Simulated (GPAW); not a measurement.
# Li3As (P6_3/mmc): changed settings of a GW run in GPAW

What do changed inputs do to GW on Li3As (P6_3/mmc)?

Method: LDA and many-body steps on it, plane waves, in GPAW 26.7.0.

The database entry behind the starting cell is an old determination (1937), so it need not match the best structure at ambient conditions.

## Step 1: Starting point

Symmetry: P6_3/mmc, No. 194, hexagonal system. The conventional cell has a = 4.387 Å, b = 4.387 Å, c = 7.810 Å, α = 90.00°, β = 90.00°, γ = 120.00°. Li has 3 As at 2.53 Å and 6 Li at 2.80 Å nearest. Nearest to Li lie 4 Li at 2.39 to 2.80 Å and 4 As at 2.71 to 2.80 Å. As has 11 Li at 2.53 to 2.80 Å nearest. Farther neighbours are not listed.

Structure file:

```cif
data_structure
_symmetry_space_group_name_H-M 'P6_3/mmc'
_symmetry_Int_Tables_number 194
_cell_length_a 4.3870
_cell_length_b 4.3870
_cell_length_c 7.8100
_cell_angle_alpha 90.000
_cell_angle_beta 90.000
_cell_angle_gamma 120.000
_cell_volume 130.17
loop_
_atom_site_label
_atom_site_type_symbol
_atom_site_symmetry_multiplicity
_atom_site_Wyckoff_symbol
_atom_site_fract_x
_atom_site_fract_y
_atom_site_fract_z
_atom_site_occupancy
Li1 Li 2 b 0.00000 0.00000 0.25000 1
Li2 Li 4 f 0.33333 0.66667 0.59700 1
As1 As 2 c 0.33333 0.66667 0.25000 1
```

The cell and positions come from the Crystallography Open Database and are kept as given unless a step says otherwise.

## Step 2: Base

This step: GPAW 26.7.0; G0W0 on LDA, plane waves, PAW.

Now the one-shot GW correction: screening in the RPA, then the self-energy of the levels asked for.

The input, run.py:

```python
import json
import numpy as np
from gpaw.mpi import world
from gpaw.response.g0w0 import G0W0

gw = G0W0('full.gpw',
    filename='gw',
    kpts=[0, 4],
    bands=(6, 10),
    ecut=39,
    nbands=71,
    integrate_gamma='WS',
    ppa=True)
gw.calculate()
res = {mode: {k: v for k, v in r.items() if k != 'sigma_eskwn'}
       for mode, r in gw.all_results.items()}

if world.rank == 0:
    with open('result.json', 'w') as f:
        json.dump(res, f, default=lambda x: x.tolist())
```

Started as:

```sh
mpirun -n 4 gpaw python run.py
```

Numbers of over 12 decimals in the logs are rounded to 6 here.

Log:

```text
Using integrator: PointIntegrator
FrequencyGridDescriptor(from 0.000+0.000j to 0.000+27.211j eV, 2 points)
Nonperiodic BCs:  [False False False]
Using integrator: PointIntegrator
FrequencyGridDescriptor(from 0.000+0.000j to 0.000+27.211j eV, 2 points)
Nonperiodic BCs:  [False False False]
  ___  _ _ _
 |   || | | |
 | | || | | |
 |__ ||_____|
 |___|

BZ k-points: Symmetries present (total): 12

  [... matrices ...]
18 k-points: 3 x 3 x 2 Monkhorst-Pack grid + [0.000000,0.000000,1/4]
6 k-points in the irreducible part of the Brillouin zone
       k-points in crystal coordinates                weights
   0:     0.00000000    0.00000000    0.00000000          1/18
   1:     0.00000000    0.00000000    0.50000000          1/18
   2:     0.33333333    0.00000000    0.00000000          6/18
   3:     0.33333333    0.00000000    0.50000000          6/18
   4:     0.33333333    0.33333333    0.00000000          2/18
   5:     0.33333333    0.33333333    0.50000000          2/18

Distributing spins, k-points and bands (1 x 2 x 4) over 4 processes
Number of blocks: 1

Quasi particle states:
k-points (IBZ indices): [0, 4]
Band range: (6, 10)
  [... matrices ...]
Computational parameters:
Plane wave cut-off: 39 eV
Number of bands: 71
Coulomb cutoff: None
Broadening: 0.1 eV

fxc modes: GW
Kernel: RPA
Using Godby-Needs plasmon-pole approximation:
  Fitting energy: i*E0, E0 = 1.000 Hartree
Summing all q:

Calculating screened Coulomb potential
No Coulomb truncation
FrequencyGridDescriptor(from 0.000+0.000j to 0.000+27.211j eV, 2 points)
Removing empty qpoint cache files...

Calculating chi0 body with:
    Ground state adapter containing:
    Number of spins: 1
    Number of kpoints: 18
    Number of irreducible kpoints: 6
    Number of completely occupied states: 8
    Number of partially occupied states: 8
    Occupied states memory: 3.433228 M / cpu

    Linear response parametrization:
    q_c: [0.0, 0.0, 0.0]
    Number of frequency points: 2
    Planewave cutoff: 39.0
    Number of bands: 71
    Number of planewaves: 67
    Broadening (eta): 1e-06
    comm.size: 4
    kncomm.size: 4
    blockcomm.size: 1

    Memory estimate of potentially large arrays:
        chi0_wGG: 0.136993 M / cpu
Integrating chi0 body.

Symmetries of q_c:
    Direct symmetries (Uq -> q): 12
    Indirect symmetries (TUq -> q): 0
In total 12 allowed symmetries.

  [... matrices ...]
6 groups of equivalent kpoints. 66.666667% reduction.

Integral kind: response function
Integrating chi0 head and wings.

Symmetries of q_c:
    Direct symmetries (Uq -> q): 12
    Indirect symmetries (TUq -> q): 0
In total 12 allowed symmetries.

  [... matrices ...]
6 groups of equivalent kpoints. 66.666667% reduction.

Integral kind: response function wings

Calculating chi0 body with:
    Ground state adapter containing:
    Number of spins: 1
    Number of kpoints: 18
    Number of irreducible kpoints: 6
    Number of completely occupied states: 8
    Number of partially occupied states: 8
    Occupied states memory: 3.433228 M / cpu

[... the further q-points ...]

Results:
f:      Occupation numbers
eps:     KS-eigenvalues [eV]
vxc:     KS vxc [eV]
exx:     Exact exchange [eV]
sigma:   Self-energies [eV]
dsigma:  Self-energy derivatives
Z:       Renormalization factors
qp:      QP-energies [eV]

k-point 0 (0): (0.000, 0.000, 0.000)                GW
band       f     eps     vxc     exx   sigma  dsigma       Z      qp
                                                                   GW
   6   1.000   2.095 -13.042 -14.829   1.847  -0.290   0.775   2.142
   7   1.000   2.095 -13.042 -14.829   1.847  -0.290   0.775   2.142
   8   0.000   3.831  -9.913  -5.930  -3.212  -0.274   0.785   4.436
   9   0.000   5.525  -9.237  -4.578  -3.565  -0.294   0.773   6.370

k-point 1 (4): (0.333, 0.333, 0.000)                GW
band       f     eps     vxc     exx   sigma  dsigma       Z      qp
                                                                   GW
   6   1.000   0.758 -11.318 -13.489   1.933  -0.312   0.762   0.577
   7   1.000   0.758 -11.318 -13.489   1.933  -0.312   0.762   0.577
   8   0.000   2.906  -7.110  -3.645  -2.978  -0.267   0.789   3.290
   9   0.000   6.796  -9.232  -4.122  -4.025  -0.307   0.765   7.626
```

Run time: 9.3 s. Hardware: 4 MPI ranks of Arm Neoverse V2, shared host; peak memory 1.1 GiB.

Numbers from this step:

| Property | Result |
| --- | --- |
| G0W0 gap on the points computed | 1.148 eV |
| least direct G0W0 gap on the computed points | 2.294 eV |
| Z at the valence top | 0.7753 |
| Z at the conduction bottom | 0.7894 |
| starting gap on the mesh | 0.8110 eV |
| k of the valence top | 0, 0, 0 |
| k of the conduction bottom | 0.3333, 0.3333, 0 |

The gap on the mesh goes from 0.81 eV to 1.15 eV, a correction of +0.34 eV.

## Step 3: Treatment of q = 0

Changes to run.py since step 2:

```diff
@@ -9,5 +9,5 @@
     bands=(6, 10),
-    ecut=39,
-    nbands=71,
-    integrate_gamma='WS',
+    ecut=52,
+    nbands=110,
+    integrate_gamma='reciprocal',
     ppa=True)
```

Started as:

```sh
mpirun -n 4 gpaw python run.py
```

Log:

```text
Using integrator: PointIntegrator
FrequencyGridDescriptor(from 0.000+0.000j to 0.000+27.211j eV, 2 points)
Nonperiodic BCs:  [False False False]
Using integrator: PointIntegrator
FrequencyGridDescriptor(from 0.000+0.000j to 0.000+27.211j eV, 2 points)
Nonperiodic BCs:  [False False False]
  ___  _ _ _
 |   || | | |
 | | || | | |
 |__ ||_____|
 |___|

BZ k-points: Symmetries present (total): 12

  [... matrices ...]
18 k-points: 3 x 3 x 2 Monkhorst-Pack grid + [0.000000,0.000000,1/4]
6 k-points in the irreducible part of the Brillouin zone
       k-points in crystal coordinates                weights
   0:     0.00000000    0.00000000    0.00000000          1/18
   1:     0.00000000    0.00000000    0.50000000          1/18
   2:     0.33333333    0.00000000    0.00000000          6/18
   3:     0.33333333    0.00000000    0.50000000          6/18
   4:     0.33333333    0.33333333    0.00000000          2/18
   5:     0.33333333    0.33333333    0.50000000          2/18

Distributing spins, k-points and bands (1 x 2 x 4) over 4 processes
Number of blocks: 1

Quasi particle states:
k-points (IBZ indices): [0, 4]
Band range: (6, 10)
  [... matrices ...]
Computational parameters:
Plane wave cut-off: 52 eV
Number of bands: 110
Coulomb cutoff: None
Broadening: 0.1 eV

fxc modes: GW
Kernel: RPA
Using Godby-Needs plasmon-pole approximation:
  Fitting energy: i*E0, E0 = 1.000 Hartree
Summing all q:

Calculating screened Coulomb potential
No Coulomb truncation
FrequencyGridDescriptor(from 0.000+0.000j to 0.000+27.211j eV, 2 points)
Removing empty qpoint cache files...

Calculating chi0 body with:
    Ground state adapter containing:
    Number of spins: 1
    Number of kpoints: 18
    Number of irreducible kpoints: 6
    Number of completely occupied states: 8
[...]
q_c: [0.0, 0.0, 0.0]
    Number of frequency points: 2
    Planewave cutoff: 52.0
    Number of bands: 110
    Number of planewaves: 123
    Broadening (eta): 1e-06
    comm.size: 4
    kncomm.size: 4
    blockcomm.size: 1

    Memory estimate of potentially large arrays:
        chi0_wGG: 0.461700 M / cpu
Integrating chi0 body.

Symmetries of q_c:
    Direct symmetries (Uq -> q): 12
    Indirect symmetries (TUq -> q): 0
In total 12 allowed symmetries.

  [... matrices ...]
6 groups of equivalent kpoints. 66.666667% reduction.

Integral kind: response function
Integrating chi0 head and wings.

Symmetries of q_c:
    Direct symmetries (Uq -> q): 12
    Indirect symmetries (TUq -> q): 0
In total 12 allowed symmetries.

  [... matrices ...]
6 groups of equivalent kpoints. 66.666667% reduction.

Integral kind: response function wings

Calculating chi0 body with:
    Ground state adapter containing:
    Number of spins: 1
    Number of kpoints: 18
    Number of irreducible kpoints: 6
    Number of completely occupied states: 8
    Number of partially occupied states: 8
    Occupied states memory: 3.433228 M / cpu

[... the further q-points ...]

Results:
f:      Occupation numbers
eps:     KS-eigenvalues [eV]
vxc:     KS vxc [eV]
exx:     Exact exchange [eV]
sigma:   Self-energies [eV]
dsigma:  Self-energy derivatives
Z:       Renormalization factors
qp:      QP-energies [eV]

k-point 0 (0): (0.000, 0.000, 0.000)                GW
band       f     eps     vxc     exx   sigma  dsigma       Z      qp
                                                                   GW
   6   1.000   2.095 -13.042 -14.829   1.577  -0.292   0.774   1.933
   7   1.000   2.095 -13.042 -14.829   1.577  -0.292   0.774   1.933
   8   0.000   3.831  -9.913  -5.930  -3.290  -0.272   0.786   4.375
[...]
k-point 1 (4): (0.333, 0.333, 0.000)                GW
band       f     eps     vxc     exx   sigma  dsigma       Z      qp
                                                                   GW
[...]
8   0.000   2.906  -7.110  -3.645  -3.057  -0.265   0.791   3.228
   9   0.000   6.796  -9.232  -4.122  -4.123  -0.293   0.773   7.560
```

The job ended after 13 s (4 MPI ranks; peak memory 1.2 GiB).

This step gave:

- G0W0 gap on the points computed: 1.295 eV
- least direct G0W0 gap on the computed points: 2.442 eV
- Z at the valence top: 0.7738
- Z at the conduction bottom: 0.7906
- starting gap on the mesh: 0.8110 eV
- k of the valence top: 0, 0, 0
- k of the conduction bottom: 0.3333, 0.3333, 0

Against G0W0 in GPAW (3×3×2 mesh, 71 bands, screening to 39 eV, Godby-Needs plasmon pole), the gap moves by +0.147 eV.

## Step 4: Response cutoff of 2 eV

Changes to run.py since step 3:

```diff
@@ -9,5 +9,5 @@
     bands=(6, 10),
-    ecut=52,
-    nbands=110,
-    integrate_gamma='reciprocal',
+    ecut=2,
+    nbands=28,
+    integrate_gamma='WS',
     ppa=True)
```

Started as:

```sh
mpirun -n 4 gpaw python run.py
```

Log:

```text
Using integrator: PointIntegrator
FrequencyGridDescriptor(from 0.000+0.000j to 0.000+27.211j eV, 2 points)
Nonperiodic BCs:  [False False False]
Using integrator: PointIntegrator
FrequencyGridDescriptor(from 0.000+0.000j to 0.000+27.211j eV, 2 points)
Nonperiodic BCs:  [False False False]
  ___  _ _ _
 |   || | | |
 | | || | | |
 |__ ||_____|
 |___|

BZ k-points: Symmetries present (total): 12

  [... matrices ...]
18 k-points: 3 x 3 x 2 Monkhorst-Pack grid + [0.000000,0.000000,1/4]
6 k-points in the irreducible part of the Brillouin zone
       k-points in crystal coordinates                weights
   0:     0.00000000    0.00000000    0.00000000          1/18
   1:     0.00000000    0.00000000    0.50000000          1/18
   2:     0.33333333    0.00000000    0.00000000          6/18
   3:     0.33333333    0.00000000    0.50000000          6/18
   4:     0.33333333    0.33333333    0.00000000          2/18
   5:     0.33333333    0.33333333    0.50000000          2/18

Distributing spins, k-points and bands (1 x 2 x 4) over 4 processes
Number of blocks: 1

Quasi particle states:
k-points (IBZ indices): [0, 4]
Band range: (6, 10)
  [... matrices ...]
Computational parameters:
Plane wave cut-off: 2 eV
Number of bands: 28
Coulomb cutoff: None
Broadening: 0.1 eV

fxc modes: GW
Kernel: RPA
Using Godby-Needs plasmon-pole approximation:
  Fitting energy: i*E0, E0 = 1.000 Hartree
Summing all q:

Calculating screened Coulomb potential
No Coulomb truncation
FrequencyGridDescriptor(from 0.000+0.000j to 0.000+27.211j eV, 2 points)
Removing empty qpoint cache files...

Calculating chi0 body with:
    Ground state adapter containing:
    Number of spins: 1
    Number of kpoints: 18
    Number of irreducible kpoints: 6
    Number of completely occupied states: 8
    Number of partially occupied states: 8
    Occupied states memory: 3.433228 M / cpu

    Linear response parametrization:
    q_c: [0.0, 0.0, 0.0]
    Number of frequency points: 2
    Planewave cutoff: 2.0
    Number of bands: 28
    Number of planewaves: 1
    Broadening (eta): 1e-06
    comm.size: 4
    kncomm.size: 4
    blockcomm.size: 1

    Memory estimate of potentially large arrays:
        chi0_wGG: 3.0517578125e-05 M / cpu
Integrating chi0 body.

Symmetries of q_c:
    Direct symmetries (Uq -> q): 12
    Indirect symmetries (TUq -> q): 0
In total 12 allowed symmetries.

  [... matrices ...]
6 groups of equivalent kpoints. 66.666667% reduction.

Integral kind: response function
Integrating chi0 head and wings.

Symmetries of q_c:
    Direct symmetries (Uq -> q): 12
    Indirect symmetries (TUq -> q): 0
In total 12 allowed symmetries.

  [... matrices ...]
6 groups of equivalent kpoints. 66.666667% reduction.

Integral kind: response function wings

Calculating chi0 body with:
    Ground state adapter containing:
    Number of spins: 1
    Number of kpoints: 18
    Number of irreducible kpoints: 6
    Number of completely occupied states: 8
    Number of partially occupied states: 8
    Occupied states memory: 3.433228 M / cpu

    Linear response parametrization:
    q_c: [0.0, 0.0, 0.5]
    Number of frequency points: 2
    Planewave cutoff: 2.0
    Number of bands: 28
    Number of planewaves: 2
    Broadening (eta): 1e-06
    comm.size: 4
    kncomm.size: 4
    blockcomm.size: 1

    Memory estimate of potentially large arrays:
        chi0_wGG: 0.00012207 M / cpu
Integrating chi0 body.

Symmetries of q_c:
    Direct symmetries (Uq -> q): 12
    Indirect symmetries (TUq -> q): 0
In total 12 allowed symmetries.

  [... matrices ...]
6 groups of equivalent kpoints. 66.666667% reduction.

Integral kind: response function

[... 3 further calls ...]

--- the script ended with ---
ValueError: zero-size array to reduction operation maximum which has no identity
```

Elapsed: 14 s, on 4 MPI ranks; peak memory 1.1 GiB.

The run stopped with an error after 14 s.

The program's words: ValueError: zero-size array to reduction operation maximum which has no identity

The fault put into this input: response cutoff of 2 eV.

## Step 5: The runs together

Times are wall times on 4 MPI ranks of Arm Neoverse V2, shared host, good to a factor of about two.

| run | mesh | bands | screening cutoff (eV) | DFT gap (eV) | gap on the mesh (eV) | direct (eV) | time |
| --- | --- | --- | --- | --- | --- | --- | --- |
| base | 3×3×2 | 71 | 39 | 0.811 | 1.148 | 2.294 | 9.3 s |
| treatment of q = 0 | 3×3×2 | 110 | 52 | 0.811 | 1.295 | 2.442 | 13 s |

## Step 6: Summary of results

```
base               : 1.148 eV
treatment of q = 0 : 1.295 eV
known limits       : not at the basis limit; no spin-orbit coupling; coarse k mesh
```

**Reading.** Treatment of q = 0: +0.147 eV against base (keys changed: ecut_chi, nbands and integrate_gamma; the shift is their joint effect). Bands and cutoff are finite, so the gap is not at the basis limit. The miss can reach some tenths of an eV and take either sign; the mesh is an error of its own. These stock PAW sets were not made for GW; the filled d or f shell of As lies in the frozen core, which bears on start and correction. In the G0W0 runs levels were corrected at 2 k points alone, so a gap called «on the mesh» is the least over those, and an edge elsewhere would be missed. The 3×3×2 mesh is coarse for this cell, which bears on the long-range parts of exchange and screening. The many-body steps are scalar-relativistic: spin-orbit coupling is not in them.

[Paths, hosts, dates, memory and timing lines, banners, echoed tables and standing remarks are left out of the program output.]

[Logs are printed without paths, hosts, clocks, repeated set-up lines and the standing remarks that a program may print on its own settings, such as how far it seeks lower states.]

[Runs of the session that timed out or met a known fault of the program may be left out.]

[Hosts, paths, dates, database ids (printed as entryN), source tags and the programs' standing remarks are cut or masked in the printed files.]
